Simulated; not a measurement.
# Charge state −1 of Nb_Sn in SnO2 (P4_2/mnm)

How does the lattice of SnO2 (P4_2/mnm) respond to Nb_Sn at charge −1, and which states lie at the filling edge? The model is a cell of 72 host atoms with 1 Sn taken out and 1 Nb put in.

Main program and level: unnamed code; plane-wave PAW DFT, r2SCAN; relaxation and single points of a defect supercell at fixed charge in a uniform background.

## Step 1: Starting point

The cell holds 72 atoms: 23 Sn, 48 O and 1 Nb. Cell: a = 9.516 Å, b = 9.516 Å, c = 9.602 Å, α = 90.0°, β = 90.0°, γ = 90.0°. It derives from SnO2 (space group P4_2/mnm). Nearest the centre at fractional (0.500, 0.500, 0.667): Nb68 at 0.00 Å, O71 at 2.06 Å, O18 at 2.06 Å, O28 at 2.07 Å, O45 at 2.07 Å, O34 at 2.07 Å, O51 at 2.07 Å, Sn62 at 3.20 Å. The cell carries charge −1.

As a file:

```xyz
72
Lattice="9.5155 0.0000 0.0000 0.0000 9.5155 0.0000 0.0000 0.0000 9.6020" Properties=species:S:1:pos:R:3 pbc="T T T"
Sn    2.3789    2.3789    1.6003
Sn    0.0000    0.0000    0.0000
O     0.9233    3.8345    1.6003
O     3.8345    0.9233    1.6003
O     1.4556    1.4556    0.0000
O     3.3022    3.3022    0.0000
Sn    2.3789    2.3789    4.8010
Sn    0.0000    0.0000    3.2007
O     0.9233    3.8345    4.8010
O     3.8345    0.9233    4.8010
O     1.4556    1.4556    3.2007
O     3.3022    3.3022    3.2007
Sn    2.3789    2.3789    8.0017
Sn    0.0000    0.0000    6.4014
O     0.9233    3.8345    8.0017
O     3.8345    0.9233    8.0017
O     1.4556    1.4556    6.4014
O     3.3022    3.3022    6.4014
Sn    2.3789    7.1366    1.6003
Sn    0.0000    4.7578    0.0000
O     0.9233    8.5922    1.6003
O     3.8345    5.6810    1.6003
O     1.4556    6.2134    0.0000
O     3.3022    8.0599    0.0000
Sn    2.3789    7.1366    4.8010
Sn    0.0000    4.7578    3.2007
O     0.9233    8.5922    4.8010
O     3.8345    5.6810    4.8010
O     1.4556    6.2134    3.2007
O     3.3022    8.0599    3.2007
Sn    2.3789    7.1366    8.0017
Sn    0.0000    4.7578    6.4014
O     0.9233    8.5922    8.0017
O     3.8345    5.6810    8.0017
O     1.4556    6.2134    6.4014
O     3.3022    8.0599    6.4014
Sn    7.1366    2.3789    1.6003
Sn    4.7578    0.0000    0.0000
O     5.6810    3.8345    1.6003
O     8.5922    0.9233    1.6003
O     6.2134    1.4556    0.0000
O     8.0599    3.3022    0.0000
Sn    7.1366    2.3789    4.8010
Sn    4.7578    0.0000    3.2007
O     5.6810    3.8345    4.8010
O     8.5922    0.9233    4.8010
O     6.2134    1.4556    3.2007
O     8.0599    3.3022    3.2007
Sn    7.1366    2.3789    8.0017
Sn    4.7578    0.0000    6.4014
O     5.6810    3.8345    8.0017
O     8.5922    0.9233    8.0017
O     6.2134    1.4556    6.4014
O     8.0599    3.3022    6.4014
Sn    7.1366    7.1366    1.6003
Sn    4.7578    4.7578    0.0000
O     5.6810    8.5922    1.6003
O     8.5922    5.6810    1.6003
O     6.2134    6.2134    0.0000
O     8.0599    8.0599    0.0000
Sn    7.1366    7.1366    4.8010
Sn    4.7578    4.7578    3.2007
O     5.6810    8.5922    4.8010
O     8.5922    5.6810    4.8010
O     6.2134    6.2134    3.2007
O     8.0599    8.0599    3.2007
Sn    7.1366    7.1366    8.0017
Nb    4.7578    4.7578    6.4014
O     5.6810    8.5922    8.0017
O     8.5922    5.6810    8.0017
O     6.2134    6.2134    6.4014
O     8.0599    8.0599    6.4014
```

Known beforehand: the electronic dielectric constant, (4.60, 4.60, 4.91), and the static one, (13.48, 13.48, 10.42), from a response run on this crystal (DFPT, PBEsol) at that run's own cell.

The cell's shortest repeat is 9.5 Å.

The total moment is held at 2 μB.

## Step 2: Relaxation, r2SCAN

Each atom starts 0.05 Å or so off its site in a random direction: a symmetric start keeps its symmetry, and would miss off-centre moves and Jahn–Teller distortions. Forces are taken at one point at (¼, ¼, ¼). The cell holds 1 electron more than the neutral one, with a uniform background that keeps it neutral on the whole. The moment is locked at 2 μB to get this spin state; other moments, where tried, are runs of their own.

qm1_M2.relax/input.yaml reads:

```yaml
crystal:
  lattice:
    - [4.75775154, 0.0, 0.0]
    - [0.0, 4.75775154, 0.0]
    - [0.0, 0.0, 3.20068146]
  atoms:
    - { symbol: Sn, position: [0.5, 0.5, 0.5] }
    - { symbol: Sn, position: [0.0, 0.0, 0.0] }
    - { symbol: O, position: [0.19405723, 0.80594277, 0.5] }
    - { symbol: O, position: [0.80594277, 0.19405723, 0.5] }
    - { symbol: O, position: [0.30594277, 0.30594277, 0.0] }
    - { symbol: O, position: [0.69405723, 0.69405723, 0.0] }
  supercell: [2, 2, 3]
  defects: [{ substitution: { at: 67, symbol: Nb } }]
total_charge: -1
basis:
  ecutwfc: 500
  xc_grid: 2
hamiltonian:
  xc: r2scan
  pseudopotentials: { kind: paw, paw: { folder: soft_1 } }
kpoints:
  mp_grid: { grid: [1, 1, 1], shift: [0.25, 0.25, 0.25] }
magnetization:
  spin_polarized: true
  initial_magnetization: 2
  spin_locking: { lock_magnetization: hard }
scf:
  occupations: { method: fixed }
  max_iter: 100
output:
  forces: true
  charged_corrections: { epsilon: [4.6, 4.6, 4.91], static_epsilon: [13.48, 13.48, 10.42] }
relax:
  f_tol: 0.02
  max_steps: 80
  random_displacement: { amplitude: 0.05, seed: 4781 }
checkpoint:
  write: "../qm1_M2.relax.run"
  compress: false
  write_wavefunctions: true
  write_every: 100000
```

Command:

```sh
$ dft run input.yaml --threads 4 --pin off --max-ram 15073MiB --backend cpu --events-out ev --progress --plain --runs-dir out
```

Numbers of over 12 decimals in the logs are rounded to 6 here.

What it wrote:

```text
[... repeated set-up lines and file paths are left out, and long positions are rounded to six places ...]
Warning: This run holds its total moment fixed (magnetization.spin_locking.lock_magnetization: hard) and mixes its density by anderson or broyden (scf.mixing.algorithm, typed or taken by auto). [...]
Engine: dft, aarch64-unknown-linux-gnu
Pseudopotentials: kind: paw
Pseudopotential: Sn, paw, valence charge 14, recommended cutoff 500 eV (meta_gga), soft_1/Sn.paw
Pseudopotential: O, paw, valence charge 6, recommended cutoff 500 eV (meta_gga), soft_1/O.paw
Pseudopotential: Nb, paw, valence charge 13, recommended cutoff 500 eV (meta_gga), soft_1/Nb.paw
Functional definition: r2SCAN
  parameter k0 = 0.174
  parameter k1 = 0.065
  parameter a1 = 4.9479
  exchange = r2scan_x(k0 = k0, k1 = k1, a1 = a1)
  correlation = r2scan_c
Crystal: 72 atoms, lattice volume = 869.415 Å³
Basis set: ecut = 500 eV, 22119 PW (Γ), exchange–correlation on 144×144×144 points (8 copies of the dense FFT grid, shifted against one another)
Bands: 385, of which v1, the nominal top of the filled ones, is band 312 counted from 1 (311 counted from 0)
Symmetry: 1 space group operations
k-points: 1
Non-local potential: Sn, projectors of the file, l = 0: 2, l = 1: 2, l = 2: 2, l = 3: 1
Non-local potential: O, projectors of the file, l = 0: 2, l = 1: 2, l = 2: 1
Non-local potential: Nb, projectors of the file, l = 0: 3, l = 1: 2, l = 2: 2, l = 3: 1
PAW form: soft (Blöchl's): semilocal exchange-correlation on the pseudo side does not see the compensation charge
PAW frozen core: Sn, regenerated for the run's functional (the file was generated under x = pbe(κ = 0.804, μ = 0.219515), c = pbe(β = 0.066725))
PAW frozen core: O, regenerated for the run's functional (the file was generated under x = pbe(κ = 0.804, μ = 0.219515), c = pbe(β = 0.066725))
PAW frozen core: Nb, regenerated for the run's functional (the file was generated under x = pbe(κ = 0.804, μ = 0.219515), c = pbe(β = 0.066725))
PAW one-centre angular grid: Sn, 590 points (default); XC on 160 Gauss nodes
PAW one-centre angular grid: O, 302 points (default); XC on 160 Gauss nodes
PAW one-centre angular grid: Nb, 590 points (default); XC on 160 Gauss nodes
Initial density: superposition of atomic densities (chi_scale 0.1, normalization cell, long waves kept (reshape's long-wave potential 0.10 eV rms))
Starting moments: Σ|m| = 2 μB on 72 of 72 sites
Initial wavefunctions: pseudopotential atomic-orbital guess
Functional: x = r2scan, c = r2scan; τ floored in thin density (d = 2e-4 eV/Å³)
SCF iter   1: F=—  HF=-170746.230782 eV  |F-HF|=—  |Δ(HF+E_count)|=         —  Δρ=4.19e-2 (↑3.95e-2 ↓4.19e-2)  dr2=4.63e1  dr2_τ=1.60e0  dr2_m=2.50e-1  M=2.000 μB ∫|m|=2.023 μB  β_m=1.20  ethr=3.10e-3  ⟨swp⟩=4.0  Hψ=2469  notcnv=0  defer=140
preconditioner: auto → Resta (q_TF=auto, 2.582 Å⁻¹)  ε∞=3.3  [insulator: Δε(μ)=0.567 eV  Ē_g=20.749 eV  n_scr=250 (ndim 8)  ℏωp=31.3 eV  f_vac=0.000  ε∞_Penn≈3.3]
spin=Collinear: Resta preconditioning applied to the charge; magnetization (m = ρ↑ − ρ↓) channel mixes plain (no charge-response kernel on spin).
SCF iter   2: F=—  HF=-170743.643108 eV  |F-HF|=—  |Δ(HF+E_count)|=    2.59e0  Δρ=2.63e-2 (↑2.63e-2 ↓2.60e-2)  dr2=1.72e1  dr2_τ=1.43e-1  dr2_m=3.21e-3  M=2.000 μB ∫|m|=2.110 μB  β_m=1.20  ethr=3.10e-3  ⟨swp⟩=2.0  Hψ=1470  notcnv=0  defer=133  κ⁻¹=1.0e0(r=1)
SCF iter   3: F=—  HF=-170744.277370 eV  |F-HF|=—  |Δ(HF+E_count)|=   6.34e-1  Δρ=1.41e-2 (↑1.38e-2 ↓1.41e-2)  dr2=3.52e0  dr2_τ=4.82e-2  dr2_m=2.22e-3  M=2.000 μB ∫|m|=2.137 μB  β_m=1.20  ethr=2.75e-3  ⟨swp⟩=3.0  Hψ=1123  notcnv=0  defer=139  κ⁻¹=9.7e-2(r=2)
SCF iter   4: F=—  HF=-170744.709148 eV  |F-HF|=—  |Δ(HF+E_count)|=   4.32e-1  Δρ=6.52e-3 (↑6.52e-3 ↓6.43e-3)  dr2=6.06e-1  dr2_τ=1.58e-2  dr2_m=6.15e-4  M=2.000 μB ∫|m|=2.148 μB  β_m=1.20  ethr=5.65e-4  ⟨swp⟩=3.0  Hψ=1262  notcnv=0  defer=141  κ⁻¹=1.6e-2(r=3)
SCF iter   5: F=—  HF=-170744.822888 eV  |F-HF|=—  |Δ(HF+E_count)|=   1.14e-1  Δρ=1.57e-3 (↑1.57e-3 ↓1.52e-3)  dr2=4.54e-2  dr2_τ=1.21e-3  dr2_m=2.84e-4  M=2.000 μB ∫|m|=2.150 μB  β_m=1.20  ethr=9.71e-5  ⟨swp⟩=2.0  Hψ=851  notcnv=0  defer=141  κ⁻¹=1.2e-3(r=4)
SCF iter   6: F=—  HF=-170744.842895 eV  |F-HF|=—  |Δ(HF+E_count)|=   2.00e-2  Δρ=7.51e-4 (↑6.77e-4 ↓7.51e-4)  dr2=8.22e-3  dr2_τ=2.40e-4  dr2_m=1.36e-4  M=2.000 μB ∫|m|=2.151 μB  β_m=1.20  ethr=7.27e-6  ⟨swp⟩=3.0  Hψ=1267  notcnv=0  defer=142  κ⁻¹=3.5e-4(r=5)
SCF iter   7: F=—  HF=-170744.849374 eV  |F-HF|=—  |Δ(HF+E_count)|=   6.48e-3  Δρ=3.91e-4 (↑3.91e-4 ↓3.74e-4)  dr2=2.17e-3  dr2_τ=6.84e-5  dr2_m=1.23e-5  M=2.000 μB ∫|m|=2.151 μB  β_m=1.20  ethr=1.32e-6  ⟨swp⟩=2.0  Hψ=1328  notcnv=0  defer=142  κ⁻¹=6.2e-5(r=6)
SCF iter   8: F=—  HF=-170744.850878 eV  |F-HF|=—  |Δ(HF+E_count)|=   1.50e-3  Δρ=1.30e-4 (↑1.28e-4 ↓1.30e-4)  dr2=3.19e-4  dr2_τ=7.67e-6  dr2_m=3.03e-6  M=2.000 μB ∫|m|=2.151 μB  β_m=1.20  ethr=3.48e-7  ⟨swp⟩=2.5  Hψ=1091  notcnv=0  defer=142  κ⁻¹=1.1e-5(r=7)
SCF iter   9: F=—  HF=-170744.850974 eV  |F-HF|=—  |Δ(HF+E_count)|=   9.52e-5  Δρ=5.36e-5 (↑5.36e-5 ↓5.31e-5)  dr2=6.78e-5  dr2_τ=1.13e-6  dr2_m=4.24e-7  M=2.000 μB ∫|m|=2.151 μB  β_m=1.20  ethr=5.12e-8  ⟨swp⟩=2.0  Hψ=1259  notcnv=0  defer=142  κ⁻¹=2.6e-6(r=8)
SCF iter  10: F=-170744.850997 eV  HF=-170744.850994 eV  |F-HF|=3.17e-6  |Δ(HF+E_count)|=   2.00e-5  Δρ=1.80e-5 (↑1.75e-5 ↓1.80e-5)  dr2=6.33e-6  dr2_τ=1.48e-7  dr2_m=6.46e-8  M=2.000 μB ∫|m|=2.151 μB  ethr=1.60e-9  ⟨swp⟩=2.0  Hψ=2655  notcnv=0
SCF 1 converged in 10 iterations: F = -170744.850997 eV  dr2 = 6.33e-6
  greatest PAW one-centre occupation: 1.001 electrons in one spin orbital (limit 2), on the Nb atom at site 67 (counted from 0), in its partial waves of l = 0
relax step   1: F+E_penalty+E_count = -170744.85099674 eV  Δ(F+E_penalty+E_count) = +0.000e0 eV  max|allowed force component| = 1.798e0 eV/Å  Δτ_max = 0.0000 Å  (10 SCF iters, dr2 threshold 1.00e-5 eV, accepted)
[... the SCF cycles and remarks between the steps are left out from here to the last step ...]
relax step   2: F+E_penalty+E_count = -170746.08542285 eV  Δ(F+E_penalty+E_count) = -1.234e0 eV  max|allowed force component| = 9.921e-1 eV/Å  Δτ_max = 0.0849 Å  (7 SCF iters, dr2 threshold 1.00e-4 eV, accepted)
relax step   3: F+E_penalty+E_count = -170746.39127661 eV  Δ(F+E_penalty+E_count) = -3.059e-1 eV  max|allowed force component| = 8.563e-2 eV/Å  Δτ_max = 0.0600 Å  (7 SCF iters, dr2 threshold 6.15e-5 eV, accepted)
relax step   4: F+E_penalty+E_count = -170746.39718860 eV  Δ(F+E_penalty+E_count) = -5.912e-3 eV  max|allowed force component| = 1.572e-2 eV/Å  Δτ_max = 0.0149 Å  (8 SCF iters, dr2 threshold 4.58e-7 eV, accepted)
iter 1 solved again at ethr=2.50e-11 eV; its pass at ethr=3.10e-3 eV (dr2=1.56e-7 eV) is discarded
SCF iter   1: F=—  HF=-170746.397188 eV  |F-HF|=—  |Δ(HF+E_count)|=         —  Δρ=3.25e-6 (↑3.25e-6 ↓3.18e-6)  dr2=1.56e-7  dr2_τ=4.04e-9  dr2_m=5.82e-10  M=2.000 μB ∫|m|=2.148 μB  β_m=1.20  ethr=2.50e-11  ⟨swp⟩=1.0  Hψ=1930  notcnv=0  defer=136
SCF iter   2: F=-170746.397189 eV  HF=-170746.397188 eV  |F-HF|=1.56e-7  |Δ(HF+E_count)|=   1.43e-7  Δρ=2.45e-6 (↑2.43e-6 ↓2.45e-6)  dr2=9.67e-8  dr2_τ=2.31e-9  dr2_m=2.98e-11  M=2.000 μB ∫|m|=2.148 μB  ethr=1.60e-11  ⟨swp⟩=2.0  Hψ=1847  notcnv=0
SCF 5 converged in 2 iterations: F = -170746.397189 eV  dr2 = 9.67e-8
relax step   5: F+E_penalty+E_count = -170746.39718862 eV  Δ(F+E_penalty+E_count) = -1.892e-8 eV  max|allowed force component| = 1.572e-2 eV/Å  Δτ_max = 0.0000 Å  (2 SCF iters, accepted)
NSCF: frozen V_eff on 1 k-points
the band table was solved once a step of the walk had ended and its energy, with any forces and stress, was formed, with the checks that follow a solve (3351 applications of the Hamiltonian). They found nothing against the state; [...]
iter 1 solved again at ethr=1.55e-11 eV; its pass at ethr=3.10e-3 eV (dr2=9.66e-8 eV) is discarded
SCF iter   1: F=—  HF=-170746.397188 eV  |F-HF|=—  |Δ(HF+E_count)|=         —  Δρ=2.45e-6 (↑2.43e-6 ↓2.45e-6)  dr2=9.65e-8  dr2_τ=2.31e-9  dr2_m=3.06e-11  M=2.000 μB ∫|m|=2.148 μB  β_m=1.20  ethr=1.55e-11  ⟨swp⟩=1.0  Hψ=2138  notcnv=0
SCF iter   2: F=-170746.397189 eV  HF=-170746.397189 eV  |F-HF|=8.61e-8  |Δ(HF+E_count)|=   7.92e-8  Δρ=1.87e-6 (↑1.87e-6 ↓1.87e-6)  dr2=6.06e-8  dr2_τ=1.29e-9  dr2_m=8.46e-12  M=2.000 μB ∫|m|=2.148 μB  ethr=1.55e-11  ⟨swp⟩=3.0  Hψ=1565  notcnv=0
SCF 6 converged in 2 iterations: F = -170746.397189 eV  dr2 = 6.06e-8
NSCF: frozen V_eff on 1 k-points
the band table was solved once a step of the walk had ended and its energy, with any forces and stress, was formed, with the checks that follow a solve (2432 applications of the Hamiltonian). They found nothing against the state; [...]
SCF converged after 2 iterations
Stability not checked: this state was not tested for a lower state beside it, because the mixer in use, unlike msr1, does not test its closes by its own steps (another_mixer; see scf.mixing.algorithm and scf.lower_state_search)
Magnetization: 2.0000 μB (313.0000 up, 311.0000 down)
Absolute magnetization: 2.1319 μB (∫|ρ↑−ρ↓|, with the PAW one-centre terms)
Spin contamination: 0.0038 ħ² per cell (⟨S²⟩ above its minimum at these occupations)
Per-site moments (μB) at R_I (Å): [(0.00953607, 0.848416), (0.00850376, 0.847167), (0.00713464, 0.848563), [... 69 left out ...]
Free energy (F): -170746.397189 eV
Harris-Foulkes:  -170746.397189 eV  (|F-HF|=8.61e-8)
Internal energy: -170746.397189 eV  (E = F + TS)
E sigma→0 (E₀):  -170746.397189 eV
Fermi energy:    11.869321 (↑ 11.869321, ↓ 8.791376) eV
--- Per-component energies (eV) ---
  E_band       = -1993.507588
  E_kinetic    = 12478.854107
  E_local      = -38178.346535  (includes V_loc(G=0)·N_el)
  E_nonlocal   = 5924.253900
  E_hartree    = 17264.873001
  E_xc         = -6215.090821
  E_vxc        = -7070.520978  (∫ρ·V_xc dr)
  E_paw        = -112217.114376  (= ΣΔE_a)
  E_vpaw       = -10120.976568  (= ΣTr[D̂ρ^β])
  E_aug_tail   = 0.014607  (compensation charges beyond the density's cutoff)
  E_vtau       = 443.467120  (kinetic-family band-sum trace: ∫τ·v_τ [+ j·A + Jᵃ·Aᵃ] dr)
  E_ewald      = -49819.027855
  E_core_change = 15.186783  (= ΣΔE_core)
  E_smearing   = -0.000000  (= −TS)
  E_closure    = 0.000000  (closes the sum)
  E_deformation_potential = -17.690206  (in the stress; not in F)
  Σ components = -170746.397189   (vs F -170746.397189, Δ=0.00e0)
--- Forces (eV/Å), atoms counted from 1 ---
  atom   1  Sn    -0.00435431    -0.00273576    -0.00237229
  atom   2  Sn     0.00012512    -0.00673962     0.01118897
  [... 15 atoms left out ...]
  atom  18  O      0.00381453     0.00415373     0.00286962
  [... 9 atoms left out ...]
  atom  28  O      0.00557721    -0.00673793    -0.00025295
  [... 5 atoms left out ...]
  atom  34  O      0.00153186     0.00095225    -0.00292133
  [... 10 atoms left out ...]
  atom  45  O     -0.00041789    -0.00369861     0.00045101
  [... 5 atoms left out ...]
  atom  51  O     -0.00354805     0.00396525     0.00084721
  [... 1 atom left out ...]
  atom  53  O      0.00184028    -0.00030429    -0.00018563
  [... 2 atoms left out ...]
  atom  56  Sn     0.00347744     0.00023793     0.00911561
  [... 5 atoms left out ...]
  atom  62  Sn    -0.00332121     0.00673597    -0.00472670
  [... 5 atoms left out ...]
  atom  68  Nb     0.00099056     0.00135903     0.00119986
  [... 2 atoms left out ...]
  atom  71  O     -0.00066832    -0.00558209    -0.00179449
  [... 1 atom left out ...]
  max |Σ_I F_I| component: 2.03e-3 eV/Å
--- Charged-cell corrections in eV (Makov–Payne, q = -1.000 e, ε = [13.480, 13.480, 10.420]) ---
  F (periodic)     = -170746.397189  (uncorrected; the corrections below are reported, never added to it)
  E_corr1          = +0.171879  (monopole, q²α_M/2ε̄L, of the cell on which ε is isotropic)
  F Makov-Payne    = -170746.225309  (F + E_corr1; no measured alignment; for a localised charge, not one spread in a band: unchecked)
  no potential alignment in this run, which stands beside a crystal: run the host's input off dft write-host-input, and read the two finished runs by dft place-levels (neither reads a slab, a wire or a sheet, whose cell leaves a vacuum)
--- Band table (eV) ---
  k-point 0 ↑: bands = ["-46.8136", "-22.3578", "-22.3559", "-22.1876", [... 377 left out ...] "20.8579", "20.9018", "20.9030", "20.9382"]
  k-point 0 ↓: bands = ["-46.2096", "-22.1246", "-21.4948", "-21.1654", [... 377 left out ...] "20.9066", "20.9487", "20.9494", "20.9860"]
--- Relaxed structure (5 steps of the walk, 5 accepted, 0 SCFs on fresh bases) ---
  F+E_penalty+E_count = -170746.39718862 eV   max|allowed force component| = 1.572e-2 eV/Å
  atoms:
    - { symbol: Sn, position: [0.249259, 0.249157, 0.166274] }
    - { symbol: Sn, position: [-0.000452, -0.000554, -0.000602] }
    [... 15 atoms left out ...]
    - { symbol: O, position: [0.349096, 0.348989, 0.666384] }
    [... 9 atoms left out ...]
    - { symbol: O, position: [0.403157, 0.595523, 0.499291] }
    [... 5 atoms left out ...]
    - { symbol: O, position: [0.403314, 0.595657, 0.833404] }
    [... 10 atoms left out ...]
    - { symbol: O, position: [0.595716, 0.403189, 0.499324] }
    [... 5 atoms left out ...]
    - { symbol: O, position: [0.595844, 0.403305, 0.833365] }
    [... 1 atom left out ...]
    - { symbol: O, position: [0.652168, 0.152230, 0.666199] }
    [... 2 atoms left out ...]
    - { symbol: Sn, position: [0.499523, 0.499449, 0.000607] }
    [... 5 atoms left out ...]
    - { symbol: Sn, position: [0.499566, 0.499372, 0.332077] }
    [... 5 atoms left out ...]
    - { symbol: Nb, position: [0.499513, 0.499433, 0.666335] }
    [... 2 atoms left out ...]
    - { symbol: O, position: [0.649865, 0.649944, 0.666329] }
    [... 1 atom left out ...]
```

Wall time 5.2 min (4 threads of Arm Neoverse V2, shared host); peak memory 4.9 GiB.

Step by step:

```tsv
step	energy less that of the first step (eV)	largest force component (eV/Å)
1	0.0000	1.7979
2	-1.2344	0.9921
3	-1.5403	0.0856
4	-1.5462	0.0157
5	-1.5462	0.0157
```

The atoms that moved most (Å, from the sites as typed, ahead of the random displacement, the mean shift of all atoms taken out):

```tsv
atom	dx	dy	dz	length
O71	-0.025	-0.024	0.000	0.034
O18	0.024	0.024	0.000	0.034
O28	0.006	-0.009	-0.004	0.012
O34	0.008	-0.008	0.004	0.012
O45	-0.008	0.007	-0.003	0.011
O51	-0.007	0.008	0.003	0.011
O64	-0.010	-0.003	0.003	0.011
O70	-0.010	-0.003	-0.002	0.011
```

The largest force component ends at 0.0157 eV/Å, within the tolerance of 0.02 eV/Å. The energy fell by 1.55 eV, counted from the randomly displaced start.

Neighbours of Nb68 at the end:

```tsv
atom	distance (Å)
O18	2.024
O71	2.024
O45	2.061
O51	2.061
O28	2.061
O34	2.061
Sn62	3.210
Sn56	3.210
```

[end of part 1 of 2]

[Logs are printed without paths, hosts, clocks, repeated set-up lines and the standing remarks that a program may print on its own settings, such as how far it seeks lower states.]

[Hosts, paths, dates, database ids (printed as entryN), source tags and the programs' standing remarks are cut or masked in the printed files.]

[A defect's name tells the site on which it was built; relaxed atoms can leave that site.]

[For some hosts the program warned that the k-mesh of the response run may be too coarse for force constants and the static dielectric constant; such warnings are not shown here.]
